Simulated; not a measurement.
# Li_Ba (−1) in a 80-atom cell of BaLiF3 (Pm-3m), part 2 of 2

Wanted: the geometry of Li_Ba at charge −1 in BaLiF3 (Pm-3m), and the states that it brings. We take a cell of 80 host atoms with 1 Ba taken out and 1 Li put in.

Plane-wave PAW DFT, PBEsol; relaxation and single points of a defect supercell at fixed charge in a uniform background.

So far: Set-up; Relaxation, PBEsol.

### 3. Single point

Level of this step: plane-wave PAW DFT, PBEsol; single point of a charged defect supercell on the structure relaxed with PBEsol.

The relaxed structure is kept and the sampling changed to a 2×2×2 shifted mesh. This run also reports how far each state near the gap is spread.

The sampling is now a 2×2×2 shifted mesh.

Input file qm1.point/input.yaml:

```yaml
crystal:
  checkpoint: "../qm1.relax.run"
  host: checkpoint
total_charge: -1
basis:
  ecutwfc: 420
  xc_grid: 2
hamiltonian:
  xc: pbesol
kpoints:
  mp_grid: { grid: [2, 2, 2], shift: [0.5, 0.5, 0.5] }
scf:
  occupations: { method: fermi_dirac, width: 0.01 }
  max_iter: 100
output:
  forces: true
  eigenvalues: true
  charged_corrections:
    epsilon: 2.69
    static_epsilon: 15.66
    defect_position: [0.5, 0.5, 0.5]
  eigenstates: { localisation: true }
  populations: true
  band_densities: [{ bands: [v1, v1] }, { bands: [c1, c1] }]
  write_density: true
  write_potential: true
  volumetric_format: npy
  elf: true
checkpoint:
  read: "../qm1.relax.run"
  write: "../qm1.point.run"
  compress: false
  write_wavefunctions: false
  write_every: 100000
```

Run with:

```sh
$ dft run input.yaml --threads 4 --pin off --max-ram 7536MiB --backend cpu --events-out ev --progress --plain --runs-dir out
```

Numbers of over 12 decimals in the logs are rounded to 6 here.

The log of the run:

```text
[...]
crystal.checkpoint: the structure is that of <dir>, a `relax` run, at its step 11: its result, under pbesol at a charge of -1 e; 80 atoms read, 0 with a starting moment; crystal.structure_sha256 for this input is
[...]
Crystal: 80 atoms, lattice volume = 992.541 Å³
Basis set: ecut = 420 eV, 19579 PW (Γ), exchange–correlation on 150×150×150 points (8 copies of the dense FFT grid, shifted against one another)
Bands: 349, of which v1, the nominal top of the filled ones, is band 269 counted from 1 (268 counted from 0)
Symmetry: 1 space group operations
[...]
k-points: 4 of 8 (time reversal used)
[...]
Stability of the state it starts from, as read at its close in the unpolarized treatment: not read negative (Ritz values of 1 − χ₀K, real part plus size of imaginary part, from 1.0 to 1.3, by its mixing steps under no symmetry)
[...]
iter 1 solved again at ethr=2.39e-7 eV; its pass at ethr=3.10e-3 eV (dr2=1.28e-3 eV) is discarded
SCF iter   1: F=—  HF=-129947.486811 eV  |F-HF|=—  |Δ(HF+E_count)|=         —  Δρ=6.18e-4  dr2=2.37e-3  ethr=2.39e-7  ⟨swp⟩=10.2  Hψ=10968  notcnv=0  defer=3
eigensolver tolerance schedule calibrated: the retry pair's looser diagonalisation under-reported the residual by θ = 0.46 (0.11/decade); [...]
[...]
SCF iter   2: F=—  HF=-129947.486217 eV  |F-HF|=—  |Δ(HF+E_count)|=   5.93e-4  Δρ=2.54e-4  dr2=2.24e-4  ethr=2.39e-7  ⟨swp⟩=2.8  Hψ=2592  notcnv=0  defer=3
[...]
SCF iter   6: F=-129947.487575 eV  HF=-129947.487575 eV  |F-HF|=2.78e-9  |Δ(HF+E_count)|=   1.90e-7  Δρ=1.75e-6  dr2=2.33e-8  ethr=1.50e-11  ⟨swp⟩=10.8  Hψ=10615  notcnv=0
SCF 1 converged in 6 iterations: F = -129947.487575 eV  dr2 = 2.33e-8
[...]
SCF converged after 6 iterations
Free energy (F): -129947.487575 eV
[...]
Internal energy: -129947.487575 eV  (E = F + TS)
E sigma→0 (E₀):  -129947.487575 eV
Fermi energy:    8.092015 eV
[...]
--- Forces (eV/Å), atoms counted from 1 ---
  atom   1  Ba     0.00021737     0.00812531     0.00130111
  atom   2  Ba     0.00124084     0.00164316     0.00072556
  [... 33 atoms left out ...]
  atom  36  F     -0.00070859    -0.00187673     0.00044356
  [... 1 atom left out ...]
  atom  38  F      0.00047648     0.00035103     0.00000827
  [... 1 atom left out ...]
  atom  40  F     -0.00211929     0.00050789     0.00311794
  [... 17 atoms left out ...]
  atom  58  F      0.00204663    -0.00126737    -0.00016377
  atom  59  F      0.00890901     0.00100114     0.00935535
  [... 5 atoms left out ...]
  atom  65  F     -0.00046859     0.00039295    -0.00169097
  [... 1 atom left out ...]
  atom  67  F     -0.00311995    -0.00296671    -0.00086000
  [... 2 atoms left out ...]
  atom  70  F      0.00273403     0.00025506    -0.00242220
  atom  71  Li     0.00068626     0.00020243    -0.00002142
  [... 7 atoms left out ...]
  atom  79  F     -0.00853860     0.00064716    -0.00883000
  [... 1 atom left out ...]
  max |Σ_I F_I| component: 6.38e-5 eV/Å
--- Charged-cell corrections in eV (Makov–Payne, q = -1.000 e, ε = 2.690 of the electrons, 15.660 with the ions) ---
[...]
E_corr1          = +0.774985  (monopole, q²α_M/2εL)
  F Makov-Payne    = n/a  (the rows are of the electrons' constant alone; dft place-levels tells what screens the charge)
[...]
--- Band table (eV) ---
[...]
[... further k-points left out ...]
--- Löwdin populations: 80 sites ---
  site symbol       q [e]
     0     Ba      8.1545
     1     Ba      8.1602
  [... 33 atoms left out ...]
    35      F      7.7452
  [... 1 atom left out ...]
    37      F      7.7452
  [... 1 atom left out ...]
    39      F      7.7486
  [... 17 atoms left out ...]
    57      F      7.7497
    58      F      7.7486
  [... 5 atoms left out ...]
    64      F      7.7451
  [... 1 atom left out ...]
    66      F      7.7452
  [... 2 atoms left out ...]
    69      F      7.7486
    70     Li      2.2178
  [... 7 atoms left out ...]
    78      F      7.7486
  [... 1 atom left out ...]
  spilling = 0.008790 (of n_electrons = 538.000000)
--- Band densities, each state counted as filled ---
  window                                       electrons  max residual (eV)  cut levels
  bands: [v1, v1]                               2.000000             2.0e-9           0
  bands: [c1, c1]                               2.000000             3.2e-5           0
```

Wall time 2.3 min (4 threads of Arm Neoverse V1, shared host); peak memory 5.6 GiB.

Under PBEsol at a 2×2×2 shifted mesh the largest force component on this structure is 0.02 eV/Å.

States next to the filling edge at the first k-point, on the run's own zero (eigenstates.tsv). The participation number counts the atoms that a state is spread over, of 80; bands count from 0.

| spin | band | energy (eV) | occupation | participation | largest share on | share |
| --- | --- | --- | --- | --- | --- | --- |
| both | 263 | 4.532 | 2.00 | 34.8 | F29 | 0.07 |
| both | 264 | 4.540 | 2.00 | 27.8 | F55 | 0.08 |
| both | 265 | 4.552 | 2.00 | 31.1 | F8 | 0.06 |
| both | 266 | 4.561 | 2.00 | 29.7 | F79 | 0.08 |
| both | 267 | 4.632 | 2.00 | 43.7 | F76 | 0.04 |
| both | 268 | 4.639 | 2.00 | 38.2 | F27 | 0.04 |
| both | 269 | 11.537 | 0.00 | 42.2 | Ba72 | 0.04 |
| both | 270 | 11.613 | 0.00 | 41.6 | Ba22 | 0.04 |
| both | 271 | 12.515 | 0.00 | 16.8 | Li71 | 0.20 |
| both | 272 | 12.679 | 0.00 | 41.8 | Ba21 | 0.05 |
| both | 273 | 12.712 | 0.00 | 36.5 | Ba22 | 0.06 |

Under PBEsol at the first k-point of a 2×2×2 shifted mesh, the highest filled state is spread over 38 of 80 atoms, and the lowest empty one, 6.90 eV above it, is spread over 42 of 80 atoms.

Löwdin populations of the atoms near the centre, and their excess over far atoms of the same element, which can also hold differences between inequivalent host sites (the log counts sites from 0):

| atom | distance from the centre (Å) | electrons | excess |
| --- | --- | --- | --- |
| Li71 | 1.14 | 2.218 | -0.088 |
| F67 | 2.67 | 7.745 | -0.003 |
| F38 | 2.68 | 7.745 | -0.003 |
| F65 | 2.69 | 7.745 | -0.003 |
| F36 | 2.69 | 7.745 | -0.003 |
| F70 | 2.91 | 7.749 | 0.000 |
| F79 | 2.91 | 7.749 | 0.000 |
| F40 | 2.92 | 7.749 | 0.000 |

Smooth density of the highest filled band in the ac plane at fractional y = 0.500, through the centre, with atoms of Ba and F within 0.45 Å of it.

Ten steps, logarithmic in the rise over the least value, from '_' (0.00 Å⁻³) to '@' (0.11 Å⁻³), each cell a mean:
```
..::::______..++@@%%==..________....________::****--__________
..::::..______..++**==..________......________::--::..________
__..______....____....____....________________________________
________::==++--________::==++--..______..----..__________....
::______::++%%%%--______::++%%%%--..____::++##**--..____..==++
**--..____--##@@%%++..__..--##@@@@**::__..==%%@@##--..__..==##
****--..____..**@@##--..____..++@@##==..__..==##%%**::______::
::--::..______::==++--..______..====--..____..--++==::________
________________........__________....__________......________
__________......________________________..--==::__________..__
__________..==++==..____________________::++####==______......
____________--**##==..__________________..--%%@@%%==..____..__
__....______..==##**--______________________::**@@%%==..______
__....________..--==::..______________________::++**==..______
__________________..____________________________..::..________
..________..::..__________::::..________::--::..________::----
++________--++**--______..--**++--..____::++##**..____..==##%%
%%++::____..++##**==..____::++####==..__..++%%@@**--____::**@@
%%@@**::____..--##**--______..--**++::____..==##@@%%--..__..::
==**++--________--==::..________..::..________--****==..______
__..::..____________..__________________________..::::..______
________..--==--____________..__________......__________......
________..++%%%%==________......________..--++--..______::::::
__________--##@@%%++..____________________--****--..____..::..
```
Columns run along a (11.2 Å), rows up along c (11.2 Å). Atoms in or near the plane, at fractional coordinates: Ba at (0.00, 0.00), F at (0.25, 0.00), F at (0.00, 0.25), F at (0.25, 0.25), Ba at (0.00, 0.50), F at (0.26, 0.50), F at (0.00, 0.75), F at (0.24, 0.76), Ba at (0.50, 0.00), F at (0.75, 0.00), F at (0.50, 0.26), F at (0.76, 0.24), F at (0.76, 0.50), F at (0.50, 0.76) and more.

Smooth density of the lowest empty band in the ac plane at fractional y = 0.500, through the centre, with atoms of Ba and F within 0.45 Å of it.

Ten steps, logarithmic in the rise over the least value, from '_' (0.01 × 1e-3 Å⁻³) to '@' (7.24 × 1e-3 Å⁻³), each cell a mean:
```
########**++==####**==**##%%%%##########**--**%%%%==++##%%%%##
####%%%%##++====--::--++##%%%%####%%%%%%##++==------++##%%%%%%
########**++==--::__..--++********##%%##**++==--....==**######
++++****==::--::..______..::----==++****++==--::..__::--==++++
++======----%%%%++........--##@@**--==++====##**--______..==**
@@**----::::##@@%%==::::::--**@@%%++::----==%%@@##--::::::++%%
%%##--....__::++++==::----::--++##++..__....==##%%++--====--**
====--::..____::::::::----::....----::..____..--==--==++**++==
****++++==..__..::----------::....::::::..__..::==++**######**
##%%##**++--__..::::----==----::....::::::::....--++**##%%%%##
##%%%%##++--==++==--::--======--::::....::==++++==--++##%%####
########++::++@@%%++::::--++++++==--::....--**@@@@**--**######
########**==--##%%**--::..--++++++==--::....--**@@##::++##%%%%
####%%%%##**==------::::::..--==++====--::::::--==--::++##%%%%
####%%%%##**++==::__..::::::..::--====--------::::__..==**####
++****##**++----::..____::::--::::--------::::::::____::==++++
++--++++++--**##++..______::++**==::::----::====--______..--**
@@**--====--##@@@@++::::::--##@@##==::::::::++%%%%--..::::==%%
%%##==..::::::##@@##--========##%%==..__....==%%@@##::--====**
====--..____..::====--++****==------::::______--++==::==++++==
****++++--__..--==++****####****++++++==::__..::::--==**##****
##%%##**++::..::--++**##%%%%##########**==....::==++**##%%%%##
##%%%%##**--++**++--++##%%%%####%%%%%%**++==++++====++########
####%%##**--**@@%%++==**############%%##++++%%@@%%--++########
```
Columns run along a (11.2 Å), rows up along c (11.2 Å). Atoms in or near the plane, at fractional coordinates: Ba at (0.00, 0.00), F at (0.25, 0.00), F at (0.00, 0.25), F at (0.25, 0.25), Ba at (0.00, 0.50), F at (0.26, 0.50), F at (0.00, 0.75), F at (0.24, 0.76), Ba at (0.50, 0.00), F at (0.75, 0.00), F at (0.50, 0.26), F at (0.76, 0.24), F at (0.76, 0.50), F at (0.50, 0.76) and more.

ELF in the ac plane at fractional y = 0.500, through the centre, with atoms of Ba and F within 0.45 Å of it. It is the smooth field of the valence electrons, not physical close to the nuclei.

Values, 13 rows by 16 columns, each cell a mean:
```
0.49 0.82 0.23 0.50 0.74 0.57 0.22 0.67 0.49 0.82 0.25 0.53 0.74 0.55 0.24 0.69
0.43 0.43 0.19 0.27 0.20 0.14 0.15 0.34 0.42 0.45 0.15 0.21 0.21 0.15 0.10 0.26
0.60 0.16 0.47 0.74 0.65 0.18 0.40 0.76 0.65 0.23 0.35 0.75 0.65 0.19 0.39 0.75
0.70 0.59 0.16 0.65 0.75 0.55 0.12 0.62 0.74 0.61 0.14 0.64 0.71 0.59 0.15 0.65
0.37 0.32 0.06 0.13 0.28 0.29 0.05 0.09 0.33 0.25 0.06 0.15 0.32 0.25 0.22 0.32
0.67 0.28 0.27 0.70 0.55 0.18 0.01 0.00 0.01 0.02 0.33 0.71 0.55 0.16 0.72 0.70
0.22 0.78 0.23 0.69 0.66 0.67 0.05 0.08 0.00 0.01 0.23 0.71 0.66 0.59 0.45 0.52
0.73 0.78 0.22 0.17 0.52 0.49 0.08 0.08 0.01 0.01 0.04 0.18 0.51 0.50 0.10 0.43
0.35 0.14 0.25 0.57 0.35 0.06 0.34 0.67 0.49 0.08 0.29 0.53 0.31 0.06 0.26 0.54
0.68 0.44 0.28 0.74 0.68 0.44 0.28 0.72 0.69 0.46 0.24 0.76 0.67 0.46 0.28 0.74
0.66 0.57 0.07 0.34 0.67 0.52 0.07 0.29 0.59 0.49 0.06 0.37 0.69 0.62 0.09 0.33
0.40 0.11 0.21 0.41 0.21 0.09 0.54 0.70 0.42 0.09 0.23 0.40 0.20 0.12 0.50 0.67
0.48 0.57 0.35 0.75 0.68 0.28 0.69 0.46 0.48 0.57 0.38 0.74 0.68 0.25 0.70 0.46
```
Columns run along a (11.2 Å), rows up along c (11.2 Å). Atoms in or near the plane, at fractional coordinates: Ba at (0.00, 0.00), F at (0.25, 0.00), F at (0.00, 0.25), F at (0.25, 0.25), Ba at (0.00, 0.50), F at (0.26, 0.50), F at (0.00, 0.75), F at (0.24, 0.76), Ba at (0.50, 0.00), F at (0.75, 0.00), F at (0.50, 0.26), F at (0.76, 0.24), F at (0.76, 0.50), F at (0.50, 0.76) and more.

From the caveats of place-levels on the PBEsol run of this state at a 2×2×2 shifted mesh, each cut to its opening words:

- charge −1: it parts from the run at its places by a charge that spreads by about 3.6 Å along one vector (1.6 Å or more is wide), by its potential at epsilon 2.69, taken [...]
- charge −1: the far atoms show a dipole or second moment of the defect's charge, for which the correction takes or leaves out 0.167 eV: further moments aren't read, and [...]
- charge −1: its displacements don't fall off away from the defect: farther atoms stand 0.028 Å off the host's places

### 4. Outcome

```yaml
charge: −1
total_moment: none, the run has no spin polarisation
energy_gained_in_the_first_finished_relaxation_of_this_state_as_set_up: 1.21 eV, from the randomly displaced start
largest_displacement_from_the_ideal_sites: 1.14 Å
neighbours_of_li71: F 2.02, F 2.02, F 2.04, F 2.04, Li 2.88, Li 2.88, Li 2.88, Li 2.88 Å
move_of_li71_off_its_site: 1.14 Å
highest_filled_state_at_the_first_k_point: spread over 38 of 80 atoms
lowest_empty_state_at_the_first_k_point: 6.90 eV above it, spread over 42 of 80 atoms
```

At charge −1 the cell relaxes by 1.21 eV from its start (a figure that depends in part on that start) in its first finished relaxation; after the last one (PBEsol) atoms stand up to 1.14 Å from the ideal sites; at the first k-point the highest filled state is spread over 38 of 80 atoms and the lowest empty one lies 6.90 eV above it. place-levels (PBEsol) holds charge −1 at 0 μB, and puts (0/−1) at 0.28 eV above the valence top, with a gap of 6.62 eV. The energy fell by 1.214 eV from the randomly displaced start; against the sites as typed, Li71 ends farthest off, by 1.14 Å, once the mean shift is taken out. Li71 ends 1.14 Å from where it was put, so the defect's name tells the start alone. Against a neutral run at the same places, place-levels reads the difference in charge as wide (3.63 Å where it is widest against the cell, wide from 1.58 Å); the carrier so read can be that of either run. Limits: PBEsol makes the gap too small and tends to spread out bound carriers; spin–orbit coupling, which can matter with heavy atoms, is left out.

[Logs are printed without paths, hosts, clocks, repeated set-up lines and the standing remarks that a program may print on its own settings, such as how far it seeks lower states.]

[Hosts, paths, dates, database ids (printed as entryN), source tags and the programs' standing remarks are cut or masked in the printed files.]

[A defect's name tells the site on which it was built; relaxed atoms can leave that site.]

[For some hosts the program warned that the k-mesh of the response run may be too coarse for force constants and the static dielectric constant; such warnings are not shown here.]
